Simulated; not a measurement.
## Band gap of In2S3 (Imm2) from density functionals to GW

Wanted: a ladder of band gaps for In2S3 (Imm2), from density functionals to G0W0.

Calculated with an electronic-structure code; density functionals, hybrids and G0W0, plane waves, PAW.

### 1. The starting structure

Symmetry: Imm2, No. 44, orthorhombic system. The conventional cell has a = 3.969 Å, b = 12.086 Å, c = 5.585 Å, α = 90.00°, β = 90.00°, γ = 90.00°. In has 4 S at 2.39 to 2.52 Å nearest. S has 3 In at 2.51 to 2.52 Å nearest. S has 2 In at 2.39 Å nearest. Farther neighbours and most contacts between anions are not listed.

The cell and positions are those that the Materials Project relaxed with its own functionals (PBE, PBE+U or r2SCAN), kept fixed.

The logs state that the PAW files were generated under PBE.

### 2. LDA on the 8×8×8 mesh

Levels along a band path and on the mesh show where this functional puts the band edges.

This step: DFT, LDA, plane waves, PAW; PAW set soft_1.

input.yaml

```yaml
crystal:
  lattice:
    - [-1.984383, 6.04316297, 2.79250246]
    - [1.984383, -6.04316297, 2.79250246]
    - [1.984383, 6.04316297, -2.79250246]
  atoms:
    - { symbol: In, position: [0.8347406, 0.99162093, 0.84311967] }
    - { symbol: In, position: [0.14850126, 0.99162093, 0.15688033] }
    - { symbol: S, position: [0.10597994, 0.76854349, 0.33743646] }
    - { symbol: S, position: [0.43110704, 0.76854349, 0.66256354] }
    - { symbol: S, position: [0.72967216, 0.72967216, 0.0] }
kpoints:
  mp_grid: { grid: [8, 8, 8] }
  band_path:
    path:
      - [[0.0, 0.0, 0.0], [0.5, -0.5, 0.5], [0.27695643, -0.27695643, 0.72304357]]
      - [[-0.27695643, 0.27695643, 0.27695643], [0.0, 0.0, 0.0], [0.30338245, 0.30338245, -0.30338245]]
      - [[0.69661755, -0.30338245, 0.30338245], [0.5, -0.5, 0.5]]
      - [[0.0, 0.0, 0.0], [0.0, 0.5, 0.0], [0.25, 0.25, 0.25], [0.5, 0.0, 0.0], [0.0, 0.0, 0.0], [0.0, 0.0, 0.5], [0.25, 0.25, 0.25]]
    npoints: 10
hamiltonian:
  xc: lda
  pseudopotentials: { kind: paw, paw: { folder: soft_1 }, xc_functional: pbe }
scf:
  occupations: { method: fermi_dirac, width: 0.02 }
  n_extra_bands: 5
output:
  eigenvalues: true
  write_density: true
  write_potential: true
  elf: true
  volumetric_format: npy
```

Run with:

```console
> dft run input.yaml --threads 2 --pin off --max-ram 73728MiB --backend cuda --events-out ev --progress --plain --runs-dir out --devices 1 --max-vram 13GiB
```

Numbers of over 12 decimals in the logs are rounded to 6 here.

The program printed:

```text
basis.fft_grid_basis auto: the FFT boxes are laid along the combinations [[1, 1, 0], [0, 1, 0], [0, 1, 1]] of the cell's own vectors, 5.585, 6.947 and 3.969 Å long. The dense box has 40×48×27 points. Along the cell's own vectors, as sized, it would have 48×48×48, 2.13 times as many. Of the 4 symmetry operations that the crystal satisfies within crystal.symmetry.tolerance (time reversal apart; of a slab, those that ke [...]
scf.n_extra_bands = 5 over 22 filled bands (N_el = 44.0): the run solves 27 bands
GPUs: using 1 of 1 available (devices: 1).
Engine: dft, x86_64-unknown-linux-gnu
Pseudopotentials: kind: paw
Pseudopotential: In, paw, valence charge 13, recommended cutoff 420 eV (normal), soft_1/In.paw
Pseudopotential: S, paw, valence charge 6, recommended cutoff 420 eV (normal), soft_1/S.paw
Functional definition: SPW92
  exchange = slater_x
  correlation = pw_c
device memory: the entry about to start is reckoned to put 2.0 GiB on a device that reports 72.0 GiB free (of which the cap on the GPU budget leaves the run 13.0 GiB)
GPU FFT provider: cuFFT
GPU libraries: cuBLAS 13.8.2, cuFFT 12.4.0, cuSOLVER 12.3.4
Crystal: 5 atoms, lattice volume = 133.950 Å³
Basis set: ecut = 420 eV, 2627 PW (Γ), FFT grids on a1+a2, a2, a2+a3
Bands: 27, of which v1, the nominal top of the filled ones, is band 22 counted from 1 (21 counted from 0)
Symmetry: 4 space group operations
Space group: Imm2 (ITA 44), of the structure as read, at distance tolerance 5.1e-5 Å
k-points: 95 of 512 (time reversal used)
Non-local potential: In, projectors of the file, l = 0: 2, l = 1: 2, l = 2: 2, l = 3: 1
Non-local potential: S, projectors of the file, l = 0: 2, l = 1: 2, l = 2: 1
PAW form: soft (Blöchl's): semilocal exchange-correlation on the pseudo side does not see the compensation charge
PAW frozen core: In, regenerated for the run's functional, and the local potential with it (the file was generated under x = pbe(κ = 0.804, μ = 0.219515), c = pbe(β = 0.066725))
PAW frozen core: S, regenerated for the run's functional, and the local potential with it (the file was generated under x = pbe(κ = 0.804, μ = 0.219515), c = pbe(β = 0.066725))
PAW one-centre angular grid: In, 590 points (default); XC on 64 Gauss nodes
PAW one-centre angular grid: S, 110 points (default); XC on 64 Gauss nodes
Initial density: superposition of atomic densities (chi_scale 0.1, normalization cell, long waves kept (reshape's long-wave potential 0.05 eV rms))
Initial wavefunctions: pseudopotential atomic-orbital guess
GPU buffer pool allocated for 51840 grid points (all kernels)
GPU transforms: local potential and band sums: pruned to the plane-wave sphere, on 40×48×27
Functional: x = slater, c = lda
SCF iter   1: F=—  HF=-13525.877394 eV  |F-HF|=—  |Δ(HF+E_count)|=         —  Δρ=2.79e-2  dr2=1.13e0  ethr=3.10e-3  ⟨swp⟩=7.9  Hψ=13417  notcnv=0
preconditioner: auto → Resta (q_TF=auto, 2.266 Å⁻¹)  ε∞=3.6  [insulator: Δε(μ)=1.061 eV  Ē_g=13.120 eV  σ=0.020 eV  W_gap=1.00  n_scr=34 (ndim 8)  ℏωp=21.3 eV  f_vac=0.000  D(μ)=0.00/eV (n_scr^D=0)  ε∞_Penn≈3.6]
SCF iter   2: F=—  HF=-13525.582074 eV  |F-HF|=—  |Δ(HF+E_count)|=   2.95e-1  Δρ=1.46e-2  dr2=2.97e-1  ethr=2.56e-3  ⟨swp⟩=2.0  Hψ=3617  notcnv=0  defer=65
SCF iter   3: F=—  HF=-13525.492388 eV  |F-HF|=—  |Δ(HF+E_count)|=   8.97e-2  Δρ=2.64e-3  dr2=1.78e-2  ethr=6.74e-4  ⟨swp⟩=2.5  Hψ=3776  notcnv=0  defer=94
SCF iter   4: F=—  HF=-13525.489562 eV  |F-HF|=—  |Δ(HF+E_count)|=   2.83e-3  Δρ=9.69e-4  dr2=1.84e-3  ethr=4.05e-5  ⟨swp⟩=2.9  Hψ=3991  notcnv=0  defer=94
SCF iter   5: F=—  HF=-13525.489805 eV  |F-HF|=—  |Δ(HF+E_count)|=   2.43e-4  Δρ=3.85e-4  dr2=3.01e-4  ethr=4.18e-6  ⟨swp⟩=3.0  Hψ=4618  notcnv=0  defer=94
SCF iter   6: F=—  HF=-13525.489683 eV  |F-HF|=—  |Δ(HF+E_count)|=   1.22e-4  Δρ=1.06e-4  dr2=2.41e-5  ethr=6.84e-7  ⟨swp⟩=2.3  Hψ=3713  notcnv=0  defer=94
SCF iter   7: F=—  HF=-13525.489797 eV  |F-HF|=—  |Δ(HF+E_count)|=   1.14e-4  Δρ=3.13e-5  dr2=1.76e-6  ethr=5.49e-8  ⟨swp⟩=2.0  Hψ=3539  notcnv=0  defer=94
SCF iter   8: F=—  HF=-13525.489797 eV  |F-HF|=—  |Δ(HF+E_count)|=   2.33e-7  Δρ=9.77e-6  dr2=2.20e-7  ethr=3.99e-9  ⟨swp⟩=2.0  Hψ=4535  notcnv=0  defer=94
SCF iter   9: F=-13525.489797 eV  HF=-13525.489797 eV  |F-HF|=1.72e-8  |Δ(HF+E_count)|=   1.76e-8  Δρ=3.72e-6  dr2=2.85e-8  ethr=2.27e-10  ⟨swp⟩=10.6  Hψ=8691  notcnv=0
SCF 1 converged in 9 iterations: F = -13525.489797 eV  dr2 = 2.85e-8
[...]
device memory: the entry about to start is reckoned to put 1.3 GiB on a device that reports 69.1 GiB free (of which the cap on the GPU budget leaves the run 13.0 GiB)
NSCF: frozen V_eff on 114 k-points
SCF converged after 9 iterations
Free energy (F): -13525.489797 eV
Harris-Foulkes:  -13525.489797 eV  (|F-HF|=1.72e-8)
Internal energy: -13525.489797 eV  (E = F + TS)
E sigma→0 (E₀):  -13525.489797 eV
Fermi energy:    5.356485 eV
--- Per-component energies (eV) ---
  E_band       = -189.120202
  E_kinetic    = 754.019554
  E_local      = -3281.623169  (includes V_loc(G=0)·N_el)
  E_nonlocal   = 768.662791
  E_hartree    = 1293.488036
  E_xc         = -544.879623
  E_vxc        = -425.307220  (∫ρ·V_xc dr)
  E_paw        = -9872.056650  (= ΣΔE_a)
  E_vpaw       = -591.847394  (= ΣTr[D̂ρ^β])
  E_aug_tail   = 0.000160  (compensation charges beyond the density's cutoff)
  E_ewald      = -2644.129559
  E_core_change = 1.028662  (= ΣΔE_core)
  E_smearing   = -0.000000  (= −TS)
  E_closure    = -0.000000  (closes the sum)
  Σ components = -13525.489797   (vs F -13525.489797, Δ=0.00e0)
--- Band table (eV; the first three rows and the last of 95) ---
  k-point 0: bands = [... 18 lower, 3.1892, 4.1632, 4.2477, 4.9619, 5.6521, 7.7774, 9.1356, 9.4170, ... 1 higher]
  k-point 1: bands = [... 18 lower, 2.8115, 4.0514, 4.0814, 4.5614, 6.3098, 8.2796, 9.1723, 9.4787, ... 1 higher]
  k-point 2: bands = [... 18 lower, 2.5415, 3.6230, 3.7324, 4.1201, 7.1467, 8.5007, 8.7570, 9.1598, ... 1 higher]
  k-point 94: bands = [... 18 lower, 3.2241, 3.2309, 3.4044, 5.0318, 6.9458, 7.2828, 7.3436, 9.4700, ... 1 higher]
```

Run time: 13 s. Hardware: 1 × NVIDIA H100 80GB HBM3 (shared by 6 runs) with 2 threads of AMD EPYC 7R13 (Zen 3), shared host; peak memory 1 GiB; 7.5 s of CPU time.

The column dr2 measures how far the density is from self-consistency, as an energy; F and HF (Harris–Foulkes) agree once it is small.

This step gave:

- filled bands: 22
- gap: 0.6203 eV
- valence top at: X
- conduction bottom at: Γ
- least direct gap: 0.6902 eV

Over mesh and path the gap is 0.620 eV, from k = (0.500, -0.500, 0.500) to k = Γ. The least direct gap found is 0.690 eV, at k = Γ.

### 3. LDA+SOC on the 8×8×8 mesh

This run has two-component orbitals with spin-orbit coupling.

This step: DFT, LDA with spin-orbit coupling, plane waves, PAW; PAW set soft_1.

input.yaml

```yaml
crystal:
  lattice:
    - [-1.984383, 6.04316297, 2.79250246]
    - [1.984383, -6.04316297, 2.79250246]
    - [1.984383, 6.04316297, -2.79250246]
  atoms:
    - { symbol: In, position: [0.8347406, 0.99162093, 0.84311967] }
    - { symbol: In, position: [0.14850126, 0.99162093, 0.15688033] }
    - { symbol: S, position: [0.10597994, 0.76854349, 0.33743646] }
    - { symbol: S, position: [0.43110704, 0.76854349, 0.66256354] }
    - { symbol: S, position: [0.72967216, 0.72967216, 0.0] }
kpoints:
  mp_grid: { grid: [8, 8, 8] }
  band_path:
    path:
      - [0.0, 0.0, 0.0]
      - [0.5, -0.5, 0.5]
      - [0.27695643, -0.27695643, 0.72304357]
      - [-0.27695643, 0.27695643, 0.27695643]
      - [0.30338245, 0.30338245, -0.30338245]
      - [0.69661755, -0.30338245, 0.30338245]
      - [0.0, 0.5, 0.0]
      - [0.25, 0.25, 0.25]
    npoints: 1
hamiltonian:
  xc: lda
  pseudopotentials: { kind: paw_fr, paw: { folder: soft_1 }, xc_functional: pbe }
scf:
  occupations: { method: fermi_dirac, width: 0.02 }
  n_extra_bands: 10
magnetization:
  noncollinear: true
  spin_orbit: true
output:
  eigenvalues: true
```

The program printed:

```text
[...]
GPUs: using 1 of 1 available (devices: 1).
[...]
non-collinear run that drives no moment, with spin-orbit: no starting moment large enough to seed its density (crystal.atoms[].spin), no starting occupations that ask for one, no magnetisation constraint and no magnetic field, so the semilocal B_xc is pinned to zero
[...]
GPU FFT provider: cuFFT
GPU libraries: cuBLAS 13.8.2, cuFFT 12.4.0, cuSOLVER 12.3.4
Crystal: 5 atoms, lattice volume = 133.950 Å³
Basis set: ecut = 420 eV, 2627 PW (Γ), FFT grids on a1+a2, a2+a3, a3
Bands: 54, of which v1, the nominal top of the filled ones, is band 44 counted from 1 (43 counted from 0)
Symmetry: 4 space group operations + 4 with time reversal
[...]
k-points: 95 of 512 (time reversal used)
Projection manifold: j_resolved (fully-relativistic pseudo-atomic orbitals)
[...]
Absolute magnetization: 0.0000 μB (∫|m|)
  site 0: m = (+0.0000, +0.0000, +0.0000) μB, |m| = 0.0000 μB  (R = 0.99 Å)
  site 1: m = (+0.0000, +0.0000, +0.0000) μB, |m| = 0.0000 μB  (R = 0.99 Å)
  site 2: m = (+0.0000, +0.0000, +0.0000) μB, |m| = 0.0000 μB  (R = 1.04 Å)
  site 3: m = (+0.0000, +0.0000, +0.0000) μB, |m| = 0.0000 μB  (R = 1.04 Å)
  site 4: m = (+0.0000, +0.0000, +0.0000) μB, |m| = 0.0000 μB  (R = 0.99 Å)
Free energy (F): -13529.184218 eV
[...]
Internal energy: -13529.184218 eV  (E = F + TS)
E sigma→0 (E₀):  -13529.184218 eV
Fermi energy:    5.355829 eV
[...]
--- Band table (eV; the first three rows and the last of 95) ---
  k-point 0: bands = [... 40 lower, 4.2537, 4.2537, 4.9606, 4.9606, 5.6524, 5.6524, 7.7745, 7.7745, ... 6 higher]
  k-point 1: bands = [... 40 lower, 4.0898, 4.0972, 4.5590, 4.5607, 6.3081, 6.3124, 8.2740, 8.2803, ... 6 higher]
  k-point 2: bands = [... 40 lower, 3.7159, 3.7493, 4.1124, 4.1252, 7.1465, 7.1476, 8.4831, 8.5170, ... 6 higher]
  k-point 94: bands = [... 40 lower, 3.4118, 3.4118, 5.0302, 5.0302, 6.9399, 6.9399, 7.2786, 7.2786, ... 6 higher]
[key lines of the parts left out:]
SCF converged after 9 iterations
Magnetization: |M| = 0.0000 μB,  M = (+0.0000, +0.0000, +0.0000) μB
```

Run time: 21 s. Hardware: 1 × NVIDIA H100 80GB HBM3 (shared by 6 runs) with 2 threads; peak memory 1 GiB.

Numbers from this step:

| Quantity | Value |
| --- | --- |
| gap | 0.6222 eV |
| valence top at | X |
| conduction bottom at | Γ |
| least direct gap | 0.6917 eV |

Over mesh and listed points the gap is 0.622 eV, from k = (0.500, -0.500, 0.500) to k = Γ. The least direct gap found is 0.692 eV, at k = Γ. LDA+SOC against LDA: 0.622 − 0.620 = +0.002 eV, with the same mesh, set of files (read in its fully relativistic form for the spin-orbit run) and cutoff, and both edges at the same k points. The spin-orbit run sees mesh and listed points alone, so its gap is an upper bound: the coupling can move an edge off these points, the more so as this crystal has no centre of inversion, and the change over the zone, its sign included where it is small, is not known.

### 4. HSE06 on the 4×4×4 mesh

HSE06 mixes in a quarter of exact exchange at short range.

This step: DFT, HSE06, plane waves, PAW; PAW set soft_1.

input.yaml: that of step 3 with these lines changed.

```diff
@@ -12,3 +12,3 @@
 kpoints:
-  mp_grid: { grid: [8, 8, 8] }
+  mp_grid: { grid: [4, 4, 4] }
   band_path:
@@ -25,10 +25,7 @@
 hamiltonian:
-  xc: lda
-  pseudopotentials: { kind: paw_fr, paw: { folder: soft_1 }, xc_functional: pbe }
+  xc: hse06
+  pseudopotentials: { kind: paw, paw: { folder: soft_1 } }
 scf:
-  occupations: { method: fermi_dirac, width: 0.02 }
-  n_extra_bands: 10
-magnetization:
-  noncollinear: true
-  spin_orbit: true
+  occupations: { method: fixed }
+  n_extra_bands: 5
 output:
```

The program printed:

```text
[...]
GPUs: using 1 of 1 available (devices: 1).
[...]
davidson cushion auto → on  (no smearing: the cushion is to keep the highest requested band from converging to the state above it; pin scf.eigensolver.cushion to override)
[...]
GPU FFT provider: cuFFT
GPU libraries: cuBLAS 13.8.2, cuFFT 12.4.0, cuSOLVER 12.3.4
Crystal: 5 atoms, lattice volume = 133.950 Å³
Basis set: ecut = 420 eV, 2627 PW (Γ), FFT grids on a1+a2, a2+a3, a3
[...]
E sigma→0 (E₀):  -13914.343451 eV
Fermi energy:    4.599483 eV
[...]
--- Band table (eV; the first three rows and the last of 18) ---
  k-point 0: bands = [... 18 lower, 2.7487, 3.7676, 3.8846, 4.5361, 6.4551, 8.6255, 9.9929, 10.3490, ... 1 higher]
  k-point 1: bands = [... 18 lower, 2.0775, 3.2334, 3.3228, 3.6863, 7.9719, 9.4701, 9.5570, 9.9585, ... 1 higher]
  k-point 2: bands = [... 18 lower, 2.5061, 2.5363, 2.7199, 3.1412, 8.2709, 8.4284, 8.9747, 9.5385, ... 1 higher]
  k-point 17: bands = [... 18 lower, 2.8059, 2.8521, 2.9937, 4.5995, 7.7857, 8.0420, 8.1997, 10.3331, ... 1 higher]
[key lines of the parts left out:]
Free energy (F): -13914.343451 eV
```

Run time: 37 s. Hardware: 1 × NVIDIA H100 80GB HBM3 (shared by 6 runs) with 2 threads; peak memory 1.7 GiB; 43 s of CPU time.

This step gave:

```
gap                     : 1.856 eV
valence top at          : X
conduction bottom at    : Γ
least direct gap        : 1.919 eV
exact-exchange fraction : 0.25
```

Over mesh and listed points the gap is 1.856 eV, from k = (0.500, -0.500, 0.500) to k = Γ. The least direct gap found is 1.919 eV, at k = Γ. HSE06 against LDA: 1.856 − 0.620 = +1.236 eV. The runs also differ in mesh (8×8×8 and 4×4×4), so how much of this comes from the functional alone is not known.

(Part 1 of 2 ends here.)

[Paths, hosts, dates, memory and timing lines, banners, echoed tables and standing remarks are left out of the program output.]

[Logs are printed without paths, hosts, clocks, repeated set-up lines and the standing remarks that a program may print on its own settings, such as how far it seeks lower states.]

[Runs of the session that timed out or met a known fault of the program may be left out.]

[Cells called generated may have been cut or substituted from an entry of the Crystallography Open Database or the Materials Project.]

[Hosts, paths, dates, database ids (printed as entryN), source tags and the programs' standing remarks are cut or masked in the printed files.]

[Where an RPA ε∞ is given, it is that of the G0W0 mesh and is not shown converged in it. Names of k-points follow the symmetry that the program found, which can be lower than the space group named. Band edges on a path are those of the sampled points; other points can move an edge, and change direct to indirect where valleys lie close.]

[Hybrid gaps are those of their k-mesh and are not shown converged in it.]
